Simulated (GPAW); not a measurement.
# Near-edge structure at the O K edge of AlWO4 (Cmmm), part 2 of 3

How does the O K edge of AlWO4 (Cmmm) move when the bonds are compressed or stretched?

GPAW 26.7.0; X-ray absorption from dipole matrix elements to empty bands, plane-wave PAW LDA.

So far. Step 2 (Ground state of the crystal): The mesh shows no gap, so the system is treated as a metal and the core electron is put at the Fermi level (neutral cell).

**4. Spectrum with XCH, O atom 3**

The holes are 5.4 Å apart. In GPAW the data set carries the hole's charge, so charge=0 means a charged cell and charge=-1 a neutral one. The excited electron is kept in the cell, where it fills the lowest empty states and screens the hole. After the field has converged, empty bands are computed with the density fixed and the dipole matrix elements are summed.

The absorber has 1 Al at 1.89 Å and 2 W at 2.01 Å (distorted trigonal planar, site symmetry m2m).

Input file xas.py:

```python
import numpy as np
from ase import Atoms
from ase.parallel import parprint, paropen
from gpaw import GPAW, PW, FermiDirac, Mixer, MixerDif, setup_paths
from gpaw.test import gen
setup_paths.insert(0, '.')
gen('O', name='fch1s', xcname='LDA', corehole=(1, 0, 1), write_xml=True)
from gpaw.mpi import world
world.barrier()

atoms = Atoms('W2Al2O8',
    cell=[[3.17173431, -3.32172528, 2.82216346],
     [3.17173431, 3.32172528, 2.82216346],
     [-3.17173431, 3.32172528, 2.82216346]],
    scaled_positions=[[0.25, 0, 0.25],
     [0.75, 0, 0.75],
     [0, 0.5, 0.5],
     [0.5, 0.5, 0],
     [0.71529261, 0.78470739, 0.5],
     [0.21529261, 0.78470739, 0],
     [0.28470739, 0.21529261, 0.5],
     [0.78470739, 0.21529261, 0],
     [0.25, 0.69829635, 0.55170365],
     [0.75, 0.69829635, 0.05170365],
     [0.25, 0.30170365, 0.94829635],
     [0.75, 0.30170365, 0.44829635]],
    pbc=True)
atoms.calc = calc = GPAW(legacy_gpaw=True, mode=PW(500), xc='LDA', setups={4: 'fch1s'},
    kpts={'size': (4, 4, 4), 'gamma': True}, occupations=FermiDirac(0.1),
    charge=-1, mixer=Mixer(0.1, 5, 50), maxiter=150,
    convergence={'density': 0.0001}, txt='scf.txt')
energy = atoms.get_potential_energy() + calc.get_reference_energy()
ef = calc.get_fermi_level()
out = dict(energy=energy, fermi=ef, forces=atoms.get_forces().tolist())
parprint(f'all-electron energy {energy:.4f} eV, Fermi level {ef:.4f} eV')
ev = np.array([[calc.get_eigenvalues(k, s) for k in range(len(calc.get_ibz_k_points()))] for s in range(calc.get_number_of_spins())])
out['homo'], out['lumo'], out['counts'] = ev[ev < ef].max(), ev[ev > ef].min(), sorted(set((ev < ef).sum((0, 2)).tolist()))
out['filled'] = (ev[:, 0] < ef).sum(1).tolist()

from ase.units import Ha
from gpaw.xas import dipole_matrix_elements
nb = int(calc.get_number_of_electrons() / 2) + 84
top, nb = nb, nb + 8 + nb // 12
nscf = calc.fixed_density(kpts={'size': (5, 5, 5), 'gamma': True}, nbands=nb,
    convergence={'bands': top, 'eigenstates': 1e-5}, maxiter=60, txt='nscf.txt')
cell = atoms.cell.array
ops = [cell.T @ U.T @ np.linalg.inv(cell.T) for U in nscf.wfs.kd.symmetry.op_scc]
E = np.arange(-6, 34, 0.1)
fwhm = np.interp(E, [4, 25], [0.9, 3.5])
Y, X, zero, highest = 0, 0, 1e9, 1e9
for spin in range(nscf.get_number_of_spins()):
    wfs = nscf.wfs
    A = dipole_matrix_elements(wfs.setups[4])
    eps = np.zeros((wfs.kd.nibzkpts, nb))
    d = np.zeros((3, A.shape[1], wfs.kd.nibzkpts, nb), complex)
    for kpt in wfs.kpt_u:
        if kpt.s == spin and 4 in kpt.P_ani:
            eps[kpt.k] = kpt.eps_n * Ha
            d[:, :, kpt.k] = (kpt.weight * wfs.nspins / 2) ** 0.5 * np.inner(A, kpt.P_ani[4])
    world.sum(eps)
    world.sum(d)
    T = np.einsum('amkn,bmkn->abkn', d, d.conj()).real
    T = sum(np.einsum('ai,ijkn,bj->abkn', R, T, R) for R in ops) / len(ops)
    empty = eps > ef
    zero, highest = min(zero, eps[empty].min()), min(highest, eps[:, top - 1].min())
    lines = [(eps, T, empty)] if spin == 0 else lines + [(eps, T, empty)]
for eps, T, empty in lines:
    f = np.einsum('aakn->akn', T).reshape(3, -1)
    x = eps.ravel() - zero
    w = np.interp(x, E, fwhm) / 2.35482
    g = np.exp(-0.5 * ((E[:, None] - x) / w) ** 2) / (w * (2 * np.pi) ** 0.5)
    Y = Y + (f * empty.ravel()) @ g.T
    X = X + (f * ~empty.ravel()) @ g.T
out.update(E=E.round(2).tolist(), xas=Y.tolist(), xes=X.tolist(), zero=zero, valid=highest - zero, nk=len(eps), nb=nb)
for i in range(0, len(E), 10):
    parprint(f'{E[i]:7.2f}', *(f'{v:10.3e}' for v in Y[:, i]))
import json
with paropen('out.json', 'w') as f:
    json.dump(out, f)
```

On the command line:

```
> OMP_NUM_THREADS=1 mpirun -n 2 gpaw python xas.py
```

Numbers of over 12 decimals in the logs are rounded to 6 here.

Log:

```text
Input parameters:
  charge: -1
  convergence: {density: 0.0001}
  kpts: {gamma: True,
         size: (4, 4, 4)}
  maxiter: 150
  mixer: {backend: pulay,
          beta: 0.1,
          method: separate,
          nmaxold: 5,
          weight: 50}
  mode: {ecut: 500.0,
         name: pw}
  occupations: {fixmagmom: False,
                name: fermi-dirac,
                width: 0.1}
  setups: {4: fch1s}

Initialize ...

[... PAW data sets ...]

Reference energy: -905861.652864  # eV

Spin-paired calculation

[... convergence settings ...]
Symmetries present (total): 4
  [... symmetry matrices ...]

64 k-points: 4 x 4 x 4 Monkhorst-Pack grid + [1/8,1/8,1/8]
18 k-points in the irreducible part of the Brillouin zone
       k-points in crystal coordinates                weights
   0:     0.00000000    0.00000000    0.00000000          1/64
   1:     0.25000000   -0.25000000   -0.25000000          2/64
   2:     0.25000000   -0.25000000    0.25000000          2/64
   3:     0.25000000    0.00000000   -0.25000000          4/64
   4:     0.25000000    0.00000000    0.00000000          4/64
   5:     0.25000000    0.25000000   -0.25000000          2/64
   6:     0.25000000    0.25000000    0.00000000          4/64
   7:     0.25000000    0.25000000    0.25000000          2/64
   8:     0.50000000    0.00000000    0.00000000          2/64
   9:     0.50000000    0.00000000    0.25000000          8/64
          ...
  17:     0.50000000    0.50000000    0.50000000          1/64

Wave functions: Plane wave expansion
  Cutoff energy: 500.000 eV
  Number of coefficients (min, max): 3000, 3046
  Pulay-stress correction: 0.000000 eV/Ang^3 (de/decut=0.000000)
  Using FFTW library
  Wavefunction extrapolation:
    Improved wavefunction reuse through dual PAW basis

Occupation numbers: Fermi-Dirac:
  width: 0.1000  # eV

Eigensolver
   Davidson(niter=2)

Densities:
  Coarse grid: 28*28*28 grid
  Fine grid: 56*56*56 grid
  Total Charge: 0.000000

Density mixing:
  Method: separate
  Backend: pulay
  Linear mixing parameter: 0.1
  old densities: 5
  Width of damping distribution: 1.1
  Damping of long wavelength oscillations: 50

[... Hamiltonian set-up ...]
Number of atoms: 12
Number of atomic orbitals: 66
Number of bands in calculation: 54
Number of valence electrons: 83
Bands to converge: occupied

... initialized

Initializing position-dependent things.

Density initialized from atomic densities
Creating initial wave functions:
  54 bands from LCAO basis set

           O     O   O

              Al
            WO  O    O O
                   Al

            W     O

Atomic positions and initial magnetic moments

Positions:
   0 W      0.000000    0.000000    1.411082    ( 0.0000,  0.0000,  0.0000)
   1 W      0.000000   -0.000000    4.233245    ( 0.0000,  0.0000,  0.0000)
   2 Al     0.000000    3.321725    2.822163    ( 0.0000,  0.0000,  0.0000)
   3 Al     3.171734    0.000000    2.822163    ( 0.0000,  0.0000,  0.0000)
   4 O      3.171734    1.891439    5.644327    ( 0.0000,  0.0000,  0.0000)
   5 O      3.171734    1.891439    2.822163    ( 0.0000,  0.0000,  0.0000)
   6 O      0.000000    1.430286    2.822163    ( 0.0000,  0.0000,  0.0000)
   7 O      3.171734   -1.891439    2.822163    ( 0.0000,  0.0000,  0.0000)
   8 O      1.257887    3.321725    4.233245    ( 0.0000,  0.0000,  0.0000)
   9 O      4.429621   -0.000000    4.233245    ( 0.0000,  0.0000,  0.0000)
  10 O     -1.257887    3.321725    4.233245    ( 0.0000,  0.0000,  0.0000)
  11 O      1.913848   -0.000000    4.233245    ( 0.0000,  0.0000,  0.0000)

Unit cell:
           periodic     x           y           z      points  spacing
  1. axis:    yes    3.171734   -3.321725    2.822163    28     0.1536
  2. axis:    yes    3.171734    3.321725    2.822163    28     0.1639
  3. axis:    yes   -3.171734    3.321725    2.822163    28     0.1506

  Lengths:   5.390581   5.390581   5.390581
  Angles:   72.084902 116.860515  76.079662

Effective grid spacing dv^(1/3) = 0.1756

iter:   1  -137.144315
iter:   2  -131.240303   -1.08  -0.93
iter:   3  -125.516102   -0.67  -1.04
iter:   4  -125.214523   -2.15  -1.35
iter:   5  -125.093188   -1.92  -1.42
iter:   6  -124.990967   -2.16  -1.70
iter:   7  -124.960106   -3.08  -2.16
iter:   8  -124.957130c  -3.60  -2.47
iter:   9  -124.953460c  -3.93  -2.63
iter:  10  -124.953134c  -4.77  -2.99
iter:  11  -124.952903c  -4.79  -3.16
iter:  12  -124.952863c  -5.89  -3.58
iter:  13  -124.952828c  -5.80  -3.67
iter:  14  -124.952835c  -6.56  -3.89
iter:  15  -124.952839c  -7.29  -4.04c
iter:  16  -124.952837c  -7.46c -4.16c

Converged after 16 iterations.

Dipole moment: (0.432912, -0.080387, 0.385199) |e|*Ang

Energy contributions relative to reference atoms: (reference = -905861.652864)

Kinetic:        +96.326638
Potential:     -102.253569
External:        +0.000000
XC:            -118.951155
Entropy (-ST):   -0.138371
Local:           -0.005565
SIC:             +0.000000
--------------------------
Free energy:   -125.022022
Extrapolated:  -124.952837

Showing only first 2 kpts
 Kpt  Band  Eigenvalues  Occupancy
  0    39      6.54536    2.00000
  0    40      6.94337    2.00000
  0    41      8.67693    1.90614
  0    42      9.37668    0.03645

  1    39      5.87438    2.00000
  1    40      7.15184    2.00000
  1    41      9.09416    0.47686
[...]
Fermi level: 8.97802

No gap
No difference between direct/indirect transitions

Forces in eV/Ang:
  0 W     0.00000    2.77176   -1.33896
  1 W     0.00000    2.77176    1.33896
  2 Al    0.00000   -2.17807    0.00000
  3 Al    0.00000    0.09746    0.00000
  4 O     0.00000   -3.10168    0.00000
  5 O     0.00000    0.02983    0.00000
  6 O     0.00000    0.24409    0.00000
  7 O     0.00000   -0.90234    0.00000
  8 O     0.07607    0.06796   -0.09294
  9 O     0.07607    0.06796    0.09294
 10 O    -0.07607    0.06796   -0.09294
 11 O    -0.07607    0.06796    0.09294
Scalar-relativistic atomic LDA calculation for O (Oxygen, Z=8)
Core hole in 1s state (1s occupation: 1.0)
300 radial gridpoints.
|------------------------------------------------|
|------------------------------------------------|
[... the atom generator's iteration count ...]

Energy contributions:
-------------------------
Kinetic:      +54.046737
XC:            -5.876031
Potential:   -102.458324
-------------------------
Total:        -54.287618

state      eigenvalue         ekin         rmax
-----------------------------------------------
1s^1.0 :   -21.731873    30.611423        0.127
2s^2.0 :    -1.594915     4.066245        0.801
2p^4.0 :    -1.067100     3.825706        0.682
-----------------------------------------------
(units: Bohr and Hartree)

Generating PAW setup
Kinetic energy of the core from tauc = 30.636371
Cutoffs:
rc(s)=1.300
rc(p)=1.130
rc(d)=1.170
rc(vbar)=1.300
rc(comp)=1.260
rc(nct)=1.300

Kinetic energy of the core states: 30.611423
Charge: 1.0
Core electrons: 1.0
Valence electrons: 6.0
Pseudo-core charge: 0.000198
Shape function alpha=6.299
Pseudo-electron charge 5.280306
state    eigenvalue         norm
--------------------------------
2s(2) :    -1.594915     1.065643
*s    :    -0.594915
2p(4) :    -1.067100     0.787205
*p    :    -0.067100
*d    :     0.000000
--------------------------------

Diagonalizing with gridspacing h=0.050

state   all-electron     PAW
-------------------------------
2s:      -1.594915    -1.596334
2p:      -1.067100    -1.073375
*d:                   -0.060686
*f:                   -0.013559
-------------------------------
all-electron energy -905986.6057 eV, Fermi level 8.9780 eV
[...]
31.00  6.698e-05  8.008e-05  8.207e-05
  32.00  7.267e-05  8.686e-05  9.910e-05
  33.00  7.349e-05  8.115e-05  1.029e-04
```

It took 2.3 min on 2 MPI ranks of Arm Neoverse V2, shared host; peak memory 0.44 GiB; 4.6 min of CPU time.

The O K spectrum, O atom 3, excited-electron core hole (neutral cell) (energy from the lowest empty level; intensity scaled to a mean of 1 over the first 20 eV; polarised curves are means over the symmetry-equivalent atoms):

```csv
E (eV),isotropic,ε ∥ x,ε ∥ y,ε ∥ z
-2.0,0.00,0.00,0.00,0.00
-1.5,0.00,0.00,0.00,0.00
-1.0,0.01,0.02,0.00,0.00
-0.5,0.12,0.32,0.02,0.02
0.0,0.61,1.39,0.21,0.24
0.5,0.96,1.69,0.55,0.64
1.0,0.63,1.04,0.40,0.46
1.5,0.52,0.76,0.26,0.54
2.0,0.50,0.37,0.27,0.88
2.5,0.28,0.06,0.08,0.71
3.0,0.16,0.01,0.12,0.35
3.5,0.62,0.04,1.01,0.80
4.0,2.06,0.11,2.53,3.52
4.5,2.11,0.11,2.05,4.17
5.0,1.05,0.07,1.47,1.61
5.5,0.83,0.12,1.48,0.91
6.0,0.89,0.28,1.47,0.93
6.5,1.03,0.69,1.65,0.77
7.0,1.19,1.23,1.76,0.59
7.5,1.30,1.50,1.83,0.56
8.0,1.49,1.45,2.30,0.71
8.5,1.81,1.33,3.00,1.10
9.0,2.01,1.32,3.12,1.60
9.5,1.94,1.44,2.45,1.92
10.0,1.86,1.72,1.84,2.03
10.5,2.01,2.01,1.87,2.14
11.0,2.14,2.05,2.20,2.17
11.5,1.96,1.72,2.26,1.92
12.0,1.52,1.20,1.90,1.46
12.5,1.06,0.76,1.35,1.09
13.0,0.78,0.51,0.87,0.96
13.5,0.64,0.45,0.52,0.96
14.0,0.59,0.50,0.32,0.94
14.5,0.55,0.57,0.22,0.84
15.0,0.50,0.61,0.20,0.69
15.5,0.45,0.58,0.21,0.57
16.0,0.41,0.50,0.25,0.49
16.5,0.40,0.44,0.29,0.45
17.0,0.40,0.43,0.35,0.43
17.5,0.44,0.48,0.42,0.41
18.0,0.48,0.56,0.49,0.39
18.5,0.53,0.66,0.55,0.38
19.0,0.57,0.75,0.56,0.39
19.5,0.59,0.82,0.54,0.40
20.0,0.59,0.88,0.49,0.41
20.5,0.59,0.92,0.44,0.41
21.0,0.58,0.95,0.40,0.40
21.5,0.57,0.95,0.38,0.39
22.0,0.56,0.91,0.39,0.37
22.5,0.54,0.84,0.43,0.35
23.0,0.52,0.74,0.48,0.34
23.5,0.50,0.63,0.54,0.33
24.0,0.49,0.54,0.61,0.33
24.5,0.49,0.46,0.69,0.32
25.0,0.50,0.41,0.76,0.33
25.5,0.52,0.40,0.83,0.33
26.0,0.54,0.40,0.88,0.33
26.5,0.56,0.43,0.90,0.34
27.0,0.58,0.48,0.90,0.36
27.5,0.60,0.54,0.88,0.39
28.0,0.64,0.62,0.86,0.45
28.5,0.69,0.69,0.85,0.53
29.0,0.76,0.77,0.88,0.64
29.5,0.85,0.85,0.94,0.77
30.0,0.96,0.92,1.03,0.93
30.5,1.07,0.98,1.14,1.10
31.0,1.18,1.04,1.24,1.27
31.5,1.27,1.09,1.31,1.42
32.0,1.34,1.13,1.35,1.54
```

Main maxima below 24 eV (height): 0.5 eV (0.96), 4.3 eV (2.39), 9.1 eV (2.01), 11.0 eV (2.14) and 20.0 eV (0.59). A K edge sees empty p states; the first features are O p mixed into the empty d states of the W neighbours, and the broad ones above probably into the cations' higher empty bands.

The total-energy difference is 534.76 eV. One term is added: -8.83 eV, since the hole is spin-paired here and a spin-polarised one costs that much less in the free atom (computed apart). The photon energy is then 525.93 eV. The functional leaves an error in such absolute values: in the free atom LDA prices this hole 4.1 eV below PBE (computed apart), and PBE is itself good to a few eV.

**5. Supercell without a hole, the energy reference**

The cell and mesh change for the next run, so it gets a reference energy of its own.

The cell differs from the one that the last finished run ended in (a 5.391 → 5.224 Å, b 5.391 → 5.224 Å, c 5.391 → 5.224 Å).

Input file scf.py:

```python
import numpy as np
from ase import Atoms
from ase.parallel import parprint, paropen
from gpaw import GPAW, PW, FermiDirac, Mixer, MixerDif, setup_paths
from gpaw.test import gen
setup_paths.insert(0, '.')
gen('O', name='nch1s', xcname='LDA', corehole=(1, 0, 0), write_xml=True)
from gpaw.mpi import world
world.barrier()

atoms = Atoms('W2Al2O8',
    cell=[[3.07357582, -3.21892489, 2.73482345],
     [3.07357582, 3.21892489, 2.73482345],
     [-3.07357582, 3.21892489, 2.73482345]],
    scaled_positions=[[0.25, 0, 0.25],
     [0.75, 0, 0.75],
     [0, 0.5, 0.5],
     [0.5, 0.5, 0],
     [0.71529261, 0.78470739, 0.5],
     [0.21529261, 0.78470739, 0],
     [0.28470739, 0.21529261, 0.5],
     [0.78470739, 0.21529261, 0],
     [0.25, 0.69829635, 0.55170365],
     [0.75, 0.69829635, 0.05170365],
     [0.25, 0.30170365, 0.94829635],
     [0.75, 0.30170365, 0.44829635]],
    pbc=True)
atoms.calc = calc = GPAW(legacy_gpaw=True, mode=PW(500), xc='LDA', setups={4: 'nch1s'},
    kpts={'size': (5, 5, 5), 'gamma': True}, occupations=FermiDirac(0.1),
    charge=0, mixer=Mixer(0.1, 5, 50), maxiter=150,
    convergence={'density': 0.0001}, txt='scf.txt')
energy = atoms.get_potential_energy() + calc.get_reference_energy()
ef = calc.get_fermi_level()
out = dict(energy=energy, fermi=ef, forces=atoms.get_forces().tolist())
parprint(f'all-electron energy {energy:.4f} eV, Fermi level {ef:.4f} eV')
ev = np.array([[calc.get_eigenvalues(k, s) for k in range(len(calc.get_ibz_k_points()))] for s in range(calc.get_number_of_spins())])
out['homo'], out['lumo'], out['counts'] = ev[ev < ef].max(), ev[ev > ef].min(), sorted(set((ev < ef).sum((0, 2)).tolist()))
out['filled'] = (ev[:, 0] < ef).sum(1).tolist()
import json
with paropen('out.json', 'w') as f:
    json.dump(out, f)
```

On the command line:

```
> OMP_NUM_THREADS=1 mpirun -n 2 gpaw python scf.py
```

Log:

```text
Input parameters:
  convergence: {density: 0.0001}
  kpts: {gamma: True,
         size: (5, 5, 5)}
  maxiter: 150
  mixer: {backend: pulay,
          beta: 0.1,
          method: separate,
          nmaxold: 5,
          weight: 50}
  mode: {ecut: 500.0,
         name: pw}
  occupations: {fixmagmom: False,
                name: fermi-dirac,
                width: 0.1}
  setups: {4: nch1s}

Initialize ...

[...]
2s(2) :    -0.872866     1.079797
*s    :     0.127134
2p(4) :    -0.337925     0.876472
*p    :     0.662075
*d    :     0.000000
--------------------------------

Diagonalizing with gridspacing h=0.050

state   all-electron     PAW
-------------------------------
2s:      -0.872866    -0.873954
2p:      -0.337925    -0.341740
*d:                    0.050276
*f:                    0.077289
-------------------------------
all-electron energy -906520.9734 eV, Fermi level 10.0228 eV
[key lines of the parts left out:]
Converged after 16 iterations.
Dipole moment: (0.000000, 0.000000, 0.000000) |e|*Ang
Free energy:   -108.686032
Fermi level: 10.02279
```

Wall time 56 s (2 MPI ranks); peak memory 0.28 GiB.

Reference energy: -906520.973 eV with the cores included.

**6. Spectrum with XCH, O atom 3**

Shorter bonds are expected to push antibonding states and scattering resonances up, and longer ones down; the cell is scaled to test that.

Changed against the first core-hole run: volume scale from 1 to 0.91; the field's mesh follows (4×4×4 to 5×5×5).

Changes to xas.py since step 4:

```diff
@@ -11,5 +11,5 @@
 atoms = Atoms('W2Al2O8',
-    cell=[[3.17173431, -3.32172528, 2.82216346],
-     [3.17173431, 3.32172528, 2.82216346],
-     [-3.17173431, 3.32172528, 2.82216346]],
+    cell=[[3.07357582, -3.21892489, 2.73482345],
+     [3.07357582, 3.21892489, 2.73482345],
+     [-3.07357582, 3.21892489, 2.73482345]],
     scaled_positions=[[0.25, 0, 0.25],
@@ -28,3 +28,3 @@
 atoms.calc = calc = GPAW(legacy_gpaw=True, mode=PW(500), xc='LDA', setups={4: 'fch1s'},
-    kpts={'size': (4, 4, 4), 'gamma': True}, occupations=FermiDirac(0.1),
+    kpts={'size': (5, 5, 5), 'gamma': True}, occupations=FermiDirac(0.1),
     charge=-1, mixer=Mixer(0.1, 5, 50), maxiter=150,
@@ -41,5 +41,5 @@
 from gpaw.xas import dipole_matrix_elements
-nb = int(calc.get_number_of_electrons() / 2) + 84
+nb = int(calc.get_number_of_electrons() / 2) + 77
 top, nb = nb, nb + 8 + nb // 12
-nscf = calc.fixed_density(kpts={'size': (5, 5, 5), 'gamma': True}, nbands=nb,
+nscf = calc.fixed_density(kpts={'size': (6, 6, 6), 'gamma': True}, nbands=nb,
     convergence={'bands': top, 'eigenstates': 1e-5}, maxiter=60, txt='nscf.txt')
```

On the command line:

```
> OMP_NUM_THREADS=1 mpirun -n 2 gpaw python xas.py
```

Log:

```text
Input parameters:
  charge: -1
  convergence: {density: 0.0001}
  kpts: {gamma: True,
         size: (5, 5, 5)}
  maxiter: 150
  mixer: {backend: pulay,
          beta: 0.1,
          method: separate,
          nmaxold: 5,
          weight: 50}
  mode: {ecut: 500.0,
         name: pw}
  occupations: {fixmagmom: False,
                name: fermi-dirac,
                width: 0.1}
  setups: {4: fch1s}

Initialize ...

[...]
*p    :    -0.067100
*d    :     0.000000
--------------------------------

Diagonalizing with gridspacing h=0.050

state   all-electron     PAW
-------------------------------
2s:      -1.594915    -1.596334
2p:      -1.067100    -1.073375
*d:                   -0.060686
*f:                   -0.013559
-------------------------------
all-electron energy -905985.9340 eV, Fermi level 10.5536 eV
[...]
32.00  6.213e-05  6.946e-05  6.627e-05
  33.00  6.983e-05  8.472e-05  8.825e-05
[key lines of the parts left out:]
Converged after 18 iterations.
Dipole moment: (0.422529, -0.075904, 0.375961) |e|*Ang
Free energy:   -124.324896
Fermi level: 10.55357
```

The job ended after 3.8 min (2 MPI ranks; peak memory 0.52 GiB; 7.6 min of CPU time).

```csv
E (eV),first run,this run
-2.0,0.00,0.00
-1.0,0.01,0.00
0.0,0.61,0.48
1.0,0.63,0.72
2.0,0.50,0.44
3.0,0.16,0.21
4.0,2.06,0.56
5.0,1.05,2.02
6.0,0.89,0.86
7.0,1.19,1.16
8.0,1.49,1.39
9.0,2.01,1.75
10.0,1.86,2.25
11.0,2.14,2.15
12.0,1.52,1.73
13.0,0.78,0.97
14.0,0.59,0.66
15.0,0.50,0.64
16.0,0.41,0.55
17.0,0.40,0.43
18.0,0.48,0.42
19.0,0.57,0.49
20.0,0.59,0.56
21.0,0.58,0.57
22.0,0.56,0.55
23.0,0.52,0.52
24.0,0.49,0.48
25.0,0.50,0.45
26.0,0.54,0.46
27.0,0.58,0.50
28.0,0.64,0.55
29.0,0.76,0.60
30.0,0.96,0.66
31.0,1.18,0.80
32.0,1.34,1.01
```

This run also has another mesh (6×6×6 against 5×5×5), so part of the 28 % r.m.s. difference comes from the mesh. Another feature, at 10.1 eV (2.26), becomes the highest below 16 eV; the one at 4.3 eV (2.39) is now at 4.8 eV (2.18).

The photon energy of the zero moves by +0.28 eV.

[end of part 2 of 3]

[Banner, clock and machine lines of the logs are left out without a mark of their own.]

[Logs are printed without paths, hosts, clocks, repeated set-up lines and the standing remarks that a program may print on its own settings, such as how far it seeks lower states.]

[Hosts, paths, dates, database ids (printed as entryN), source tags and the programs' standing remarks are cut or masked in the printed files.]

[Lists of maxima count a maximum above −3 eV only where it reaches 4 % of the highest in the window and stands out from its surroundings by 2 % of it (1.5 % where it reaches 55 %); shoulders and weaker maxima are passed over, and of the rest the first, up to two pre-edge ones and the few strongest are named.]
